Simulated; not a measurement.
# I_O (0) in a 80-atom cell of Ga2O3 (R-3c), part 2 of 2

Aim: the structure, spin and electronic states of I_O in Ga2O3 (R-3c) with charge 0. The model is a cell of 80 host atoms with 1 O taken out and 1 I put in.

Plane-wave PAW DFT, PBEsol; relaxation and single points of a defect supercell.

So far: Starting point; Relaxation, PBEsol.

## (3) Levels and charges at this geometry

Level of this step: plane-wave PAW DFT, PBEsol; single point of a neutral defect supercell on the structure relaxed with PBEsol.

The relaxed structure is kept and the sampling changed to a 2×2×2 shifted mesh. This run also reports how far each state near the gap is spread, and the spin density at the nuclei.

The sampling is now a 2×2×2 shifted mesh.

File q0_M1.point/input.yaml:

```yaml
crystal:
  checkpoint: "../q0_M1.relax.run"
  host: checkpoint
basis:
  ecutwfc: 420
  xc_grid: 2
hamiltonian:
  xc: pbesol
kpoints:
  mp_grid: { grid: [2, 2, 2], shift: [0.5, 0.5, 0.5] }
magnetization:
  spin_polarized: true
  initial_magnetization: 1
  spin_locking: { lock_magnetization: hard }
scf:
  occupations: { method: fermi_dirac, width: 0.01 }
  max_iter: 60
output:
  forces: true
  eigenvalues: true
  charged_corrections:
    epsilon: [4.48, 4.48, 4.35]
    static_epsilon: [13.06, 13.06, 18.86]
    defect_position: [0.625, 0.276402, 0.473598]
  eigenstates: { localisation: true }
  populations: true
  efg: {}
  band_densities: [{ bands: [v1, v1] }, { bands: [c1, c1] }]
  write_density: true
  write_potential: true
  volumetric_format: npy
  elf: true
checkpoint:
  read: "../q0_M1.relax.run"
  write: "../q0_M1.point.run"
  compress: false
  write_wavefunctions: false
  write_every: 100000
```

Run with:

```bash
dft run input.yaml --threads 8 --pin off --max-ram 22609MiB --backend cpu --events-out ev --progress --plain --runs-dir out
```

Numbers of over 12 decimals in the logs are rounded to 6 here.

The log of the run:

```text
[...]
crystal.checkpoint: the structure is that of <dir>, a `relax` run, at its step 6: its result, under pbesol at a charge of 0 e; 80 atoms read, 0 with a starting moment; crystal.structure_sha256 for this input is
I: output.efg is read without spin–orbit coupling, which moves field gradients at and beside such atoms by some per cent and up to a factor of two; PAW files take it under magnetization.noncollinear and magnetization.spin_orbit
[...]
Crystal: 80 atoms, lattice volume = 776.554 Å³
Basis set: ecut = 420 eV, 15215 PW (Γ), exchange–correlation on 144×144×144 points (8 copies of the dense FFT grid, shifted against one another)
Bands: 438, of which v1, the nominal top of the filled ones, is band 358 counted from 1 (357 counted from 0)
Symmetry: 1 space group operations
[...]
k-points: 4 of 8 (time reversal used)
[...]
Stability of the state it starts from, as read at its close in the collinear treatment: not read negative (Ritz values of 1 − χ₀K, real part plus size of imaginary part, from 1.1 to 1.4, by its mixing steps under no symmetry); [...]
Starting moments: Σ|m| = 1 μB on 80 of 80 sites; this step starts from the density that it was given
[...]
iter 1 solved again at ethr=2.86e-7 eV; its pass at ethr=3.10e-3 eV (dr2=2.04e-3 eV) is discarded
[...]
SCF iter   8: F=-153597.495897 eV  HF=-153597.495897 eV  |F-HF|=5.24e-10  |Δ(HF+E_count)|=  9.60e-10  Δρ=2.68e-7 (↑2.68e-7 ↓2.23e-7)  dr2=1.92e-9  dr2_m=7.37e-11  M=1.000 μB ∫|m|=1.093 μB  ethr=2.09e-12  ⟨swp⟩=6.1  Hψ=17661  notcnv=0
SCF 1 converged in 8 iterations: F = -153597.495897 eV  dr2 = 1.92e-9
[...]
SCF converged after 8 iterations
[...]
Magnetization: 1.0000 μB (358.0000 up, 357.0000 down)
Absolute magnetization: 1.0126 μB (∫|ρ↑−ρ↓|, with the PAW one-centre terms)
[...]
Per-site moments (μB) at R_I (Å): [(0.00491334, 0.751137), (0.00540995, 0.784535), (0.00451354, 0.792406), [... 77 left out ...]
Free energy (F): -153597.495897 eV
[...]
Internal energy: -153597.495897 eV  (E = F + TS)
E sigma→0 (E₀):  -153597.495897 eV
Fermi energy:    13.227568 (↑ 14.017958, ↓ 11.460403) eV
[...]
--- Forces (eV/Å), atoms counted from 1 ---
  atom   1  Ga    -0.00715822    -0.00127355    -0.02091280
  atom   2  Ga     0.00148136    -0.00163027     0.01178416
  [... 12 atoms left out ...]
  atom  15  O     -0.02012715     0.01313122    -0.00101383
  [... 3 atoms left out ...]
  atom  19  O      0.02488029     0.03114325     0.00867489
  [... 22 atoms left out ...]
  atom  42  Ga     0.00498648     0.00649078     0.01975056
  [... 5 atoms left out ...]
  atom  48  I      0.02562523    -0.04379306    -0.00001348
  [... 4 atoms left out ...]
  atom  53  Ga    -0.00688289     0.00773597    -0.01415859
  atom  54  Ga    -0.00257946     0.00959758     0.01379968
  atom  55  O     -0.00025315     0.02321249     0.00181798
  [... 1 atom left out ...]
  atom  57  O     -0.02228509    -0.03207826     0.00111639
  [... 22 atoms left out ...]
  atom  80  O     -0.03901914    -0.00659764    -0.00789257
  max |Σ_I F_I| component: 1.44e-6 eV/Å
--- PAW observables at the nuclei: V_zz in 10²¹ V/m², potentials from the cell's mean, atoms counted from 1 ---
  atom   1  Ga V_zz =    +8.548830   η = 0.8149   by run symmetry: allowed
            electrostatic potential = -4134.829684 V   contact ρ = 187023.254503 e/Å³   contact ρ_s (e/Å³): all electrons +1.764613, valence +1.737717
  [... 26 lines on atoms farther from the defect left out ...]
  atom  15  O  V_zz =    -5.726780   η = 0.5108   by run symmetry: allowed
[...]
atom  19  O  V_zz =    +5.387576   η = 0.5510   by run symmetry: allowed
[...]
atom  42  Ga V_zz =    +8.515978   η = 0.8189   by run symmetry: allowed
[...]
atom  48  I  V_zz =   -20.729076   η = 0.9015   by run symmetry: allowed
[...]
atom  53  Ga V_zz =    -7.956641   η = 0.8078   by run symmetry: allowed
[...]
atom  54  Ga V_zz =    -7.952710   η = 0.8088   by run symmetry: allowed
[...]
atom  55  O  V_zz =    -5.717207   η = 0.5116   by run symmetry: allowed
[...]
atom  57  O  V_zz =    -4.325778   η = 0.8287   by run symmetry: allowed
[...]
atom  80  O  V_zz =    +5.382070   η = 0.5509   by run symmetry: allowed
[...]
--- Band table (eV; the first three rows and the last of 8) ---
[...]
[... further k-points left out ...]
--- Löwdin populations: 80 sites ---
  site symbol       q [e]    m [muB]
     0     Ga     12.1946     0.0190
     1     Ga     12.0191     0.0166
  [... 12 atoms left out ...]
    14      O      6.6362     0.0096
  [... 3 atoms left out ...]
    18      O      6.6399     0.0091
  [... 22 atoms left out ...]
    41     Ga     12.1946     0.0190
  [... 5 atoms left out ...]
    47      I     16.2422     0.0107
  [... 4 atoms left out ...]
    52     Ga     12.1540     0.0206
    53     Ga     12.1540     0.0207
    54      O      6.6361     0.0096
  [... 1 atom left out ...]
    56      O      6.6197     0.0100
  [... 22 atoms left out ...]
    79      O      6.6398     0.0091
  spilling = 0.003139 (of n_electrons = 715.000000)
--- Band densities, each state counted as filled ---
  window                                       electrons  max residual (eV)  cut levels
  bands: [v1, v1]                    1.000000 + 1.000000             2.3e-4           0
  bands: [c1, c1]                    1.000000 + 1.000000             2.2e-4           0
```

Elapsed: 4 min, on 8 threads of Arm Neoverse V2, shared host; peak memory 11 GiB; 28 min of CPU time.

Under PBEsol at a 2×2×2 shifted mesh the largest force component on this structure is 0.04 eV/Å.

States next to the filling edge at the first k-point, on the run's own zero (eigenstates.tsv). The participation number counts the atoms that a state is spread over, of 80; bands count from 0.

```tsv
spin	band	energy (eV)	occupation	participation	largest share on	share
down	351	9.302	1.00	38.2	O16	0.05
down	352	9.328	1.00	28.2	O15	0.10
down	353	9.339	1.00	24.6	O19	0.10
down	354	9.790	1.00	12.8	I48	0.22
down	355	10.126	1.00	9.9	I48	0.26
down	356	10.182	1.00	9.2	I48	0.28
down	357	12.714	0.00	78.6	Ga12	0.02
down	358	14.488	0.00	76.4	Ga1	0.02
down	359	14.757	0.00	15.9	Ga54	0.13
down	360	15.142	0.00	20.8	Ga1	0.11
down	361	15.475	0.00	54.5	Ga53	0.05
up	352	9.313	1.00	28.2	O15	0.10
up	353	9.324	1.00	24.5	O19	0.10
up	354	9.775	1.00	12.7	I48	0.22
up	355	10.112	1.00	9.8	I48	0.26
up	356	10.168	1.00	9.2	I48	0.28
up	357	12.684	1.00	78.5	Ga12	0.02
up	358	14.460	0.00	76.4	Ga1	0.02
up	359	14.735	0.00	15.9	Ga54	0.13
up	360	15.118	0.00	20.9	Ga1	0.11
up	361	15.448	0.00	54.6	Ga53	0.05
up	362	15.492	0.00	48.4	Ga63	0.05
```

Valence electrons by atom (Löwdin), nearest atoms first, with the excess over far atoms of the same element, which can also hold differences between inequivalent host sites (the log counts sites from 0):

```tsv
atom	distance from the centre (Å)	electrons	excess
I48	0.19	16.242	-
Ga54	2.35	12.154	0.137
Ga53	2.36	12.154	0.137
Ga42	2.48	12.195	0.178
Ga1	2.48	12.195	0.178
O80	2.66	6.640	0.021
O19	2.67	6.640	0.021
O55	2.83	6.636	0.017
```

The atoms' spheres hold 0.57 of the 1 μB, none over 0.02 μB.

Isotropic hyperfine couplings from the contact spin densities (Fermi contact term with core polarisation, no dipolar part), the largest:

```tsv
atom	isotope	distance from the centre (Å)	contact spin density (e/Å³)	A (MHz)
I48	127I	0.19	3.11	415.5
Ga12	69Ga	3.33	2.19	349.4
Ga61	69Ga	3.33	2.19	349.3
Ga73	69Ga	3.50	2.16	344.6
Ga44	69Ga	3.51	2.16	344.4
Ga63	69Ga	3.82	1.99	317.6
Ga64	69Ga	3.81	1.99	317.6
Ga54	69Ga	2.35	1.90	303.5
Ga53	69Ga	2.36	1.90	303.2
Ga1	69Ga	2.48	1.76	281.3
```

Spin density in the ac plane at fractional y = 0.276, through the centre, with atoms of Ga and O and I within 0.45 Å of it.

Ten even steps from '0' (-0.25 × 1e-2 e/Å³) to '9' (1.87 × 1e-2 e/Å³), each cell a mean:
```
112893111112211112694111112111
111254112211111111244112211111
111111112222111111111112222111
111111112212211111111112102211
111111112222321111111122222221
111111111222221111111112222221
111111111111211111112211111111
111111111111111111112221111111
111122111111111111112211111111
111111111111111111111111111111
111111111111111122211111122111
114531111232111122121111134211
113893111122111112002111112211
111254112111111111101211111111
111111112222111111122211222211
111111112112211111111111223321
111111112212221111111111222222
111111112222221111111111122222
211111111111111111111111112222
221111111111111111222211111122
112222211111111111222211111111
111122211111111111122211111111
112111111121111111111211231111
115731111133111114641111243111
```
Columns run along a (10.7 Å), rows up along c (10.7 Å). Atoms in or near the plane, at fractional coordinates: Ga at (0.32, 0.32), O at (0.12, 0.48), Ga at (0.32, 0.82), O at (0.13, 0.97), O at (0.87, 0.03), I at (0.62, 0.45), Ga at (0.82, 0.83), O at (0.88, 0.53), O at (0.63, 0.98).

Valence density in the ac plane at fractional y = 0.276, through the centre, with atoms of Ga and O and I within 0.45 Å of it. It is the smooth field of the valence electrons, not physical close to the nuclei.

Ten steps, logarithmic in the rise over the least value, from '_' (0 e/Å³) to '@' (15 e/Å³), each cell a mean:
```
..--**%%%%**--::..::==++++--::..--**%%%%**--::::--==++++--::
....--++##**==--::----------::....--++##**==------------::..
..__..::--==----==**++--::......__..::--==----++##**--::....
......____....::==##@@**--..........____....::==%%@@**--....
::--::..________::==####==::..::--::..________::==##**==::::
::----::..________..--==--::..::------::________..------::..
..::----::..________....::......::------..________..........
....::----::______________..____..::----::..________________
__....::--::......____________......::::::::......__________
....::::::::::::::--::..____..::::::::::::....::----::..____
::--====--::..::==++++--......::--====--::....::==++++--....
::==**##**==::..--++**++--....--==##%%##==::..::==****++--..
..--**%%%%**--::::--++++==::..::==##@@@@%%==::..::==++++==::
....--++##**==------------::....::==##@@%%**--::..::------::
____..::--==----++**++--::..____..::==++**++==--::::::::....
......____....::++%%@@**::............::------::--====--::..
::::::::______..::++%%##==::..::::..............::==****==::
::------::________::--==--::..::----::..________..::==**++--
::::--==--..________....::......::----::..__________::----::
....::----::..________________....::----::..__________......
__....::::::......______________....::--::........__________
....::::::::::..::::::..______....::::::::::::------::..____
::--====--::....::==++==::....::--====--::..::--++++==::....
::==**##**==::..::==****==::..::==**##**==::..::++****==::..
```
Columns run along a (10.7 Å), rows up along c (10.7 Å). Atoms in or near the plane, at fractional coordinates: Ga at (0.32, 0.32), O at (0.12, 0.48), Ga at (0.32, 0.82), O at (0.13, 0.97), O at (0.87, 0.03), I at (0.62, 0.45), Ga at (0.82, 0.83), O at (0.88, 0.53), O at (0.63, 0.98).

Electrostatic potential energy in the ac plane at fractional y = 0.276, through the centre, with atoms of Ga and O and I within 0.45 Å of it. With pseudopotentials it is smooth inside the atoms' cores, unlike the true potential.

Ten even steps from '0' (-23 eV) to '9' (15 eV), each cell a mean:
```
883001788852388883001788852588
898410675577899998411665568899
999987863335899999987853235799
999999973233589999999973333589
999999996332368999999996332368
888999999754468988899999754578
887789999987788988778999998888
986557899999999998756899999999
997545799999999998765789999999
999866789999999877777789999999
986688888458998643457889635899
860027998303898635754789700488
882001788732799745996479973378
998411665578899974698457888899
999987753336899997544347666899
999999963333589999875567533468
899999986332379999999888732236
788899998643468888999999863224
788789999987788887788999987545
888767899999999986557899999887
998766789999999997545799999999
999876789999999999865789899999
986688888757999986688888426899
861017899601588860017898500588
```
Columns run along a (10.7 Å; values clipped at the 3rd and 97th percentile), rows up along c (10.7 Å). Atoms in or near the plane, at fractional coordinates: Ga at (0.32, 0.32), O at (0.12, 0.48), Ga at (0.32, 0.82), O at (0.13, 0.97), O at (0.87, 0.03), I at (0.62, 0.45), Ga at (0.82, 0.83), O at (0.88, 0.53), O at (0.63, 0.98).

From the caveats of place-levels on the PBEsol run of this state at a 2×2×2 shifted mesh, each cut to its opening words:

- charge 0 (1 μB): a band-filling correction moves a carrier to the host's band edge, which changes its energy by -1.187 eV
- charge 0 (1 μB): its moments are held at its close (magnetization.spin_locking), by a field of 0.513 eV a Bohr magneton, and its energy and levels are of the state that this [...]

## (4) Summary of results

| Property | Result |
| --- | --- |
| charge | 0 |
| total moment | 1.00 μB, locked in the input |
| energy gained in the first finished relaxation of this state as set up | 11.40 eV, from the randomly displaced start |
| largest displacement from the ideal sites | 0.55 Å |
| neighbours of I48 | Ga 2.38, Ga 2.38, Ga 2.49, Ga 2.49, O 2.84, O 2.84, O 2.84, O 2.84, O 2.88, O 2.88 Å |
| move of I48 off its site | 0.20 Å |
| states at the filling edge | highest filled above lowest empty |

In words: At charge 0 the cell relaxes by 11.40 eV from its start (a figure that depends in part on that start) in its first finished relaxation; after the last one (PBEsol) atoms stand up to 0.55 Å from the ideal sites. place-levels (PBEsol) holds charge 0 at 1 μB, and puts (+1/0) at 2.71 eV (with band filling) above the valence top, with a gap of 2.70 eV. The energy fell by 11.402 eV from the randomly displaced start; against the sites as typed, Ga1 ends farthest off, by 0.55 Å, once the mean shift is taken out. Under PBEsol at a 2×2×2 shifted mesh, the highest filled level lies above the lowest empty one, over k-points or spin channels, under a smearing of 0.01 eV. Under PBEsol at a 2×2×2 shifted mesh, the place-levels run that reads this state adds a band-filling term of -1.19 eV, which it does where it finds carriers beyond a band edge of the host. Under PBEsol the spin or a carrier reads as spread out; as far as it is, those hyperfine couplings shrink as the cell grows and aren't those of a centre alone. Limits: PBEsol makes the gap too small and tends to spread out bound carriers; spin–orbit coupling, which can matter with heavy atoms, is left out.

[Logs are printed without paths, hosts, clocks, repeated set-up lines and the standing remarks that a program may print on its own settings, such as how far it seeks lower states.]

[Hosts, paths, dates, database ids (printed as entryN), source tags and the programs' standing remarks are cut or masked in the printed files.]

[A defect's name tells the site on which it was built; relaxed atoms can leave that site.]

[For some hosts the program warned that the k-mesh of the response run may be too coarse for force constants and the static dielectric constant; such warnings are not shown here.]
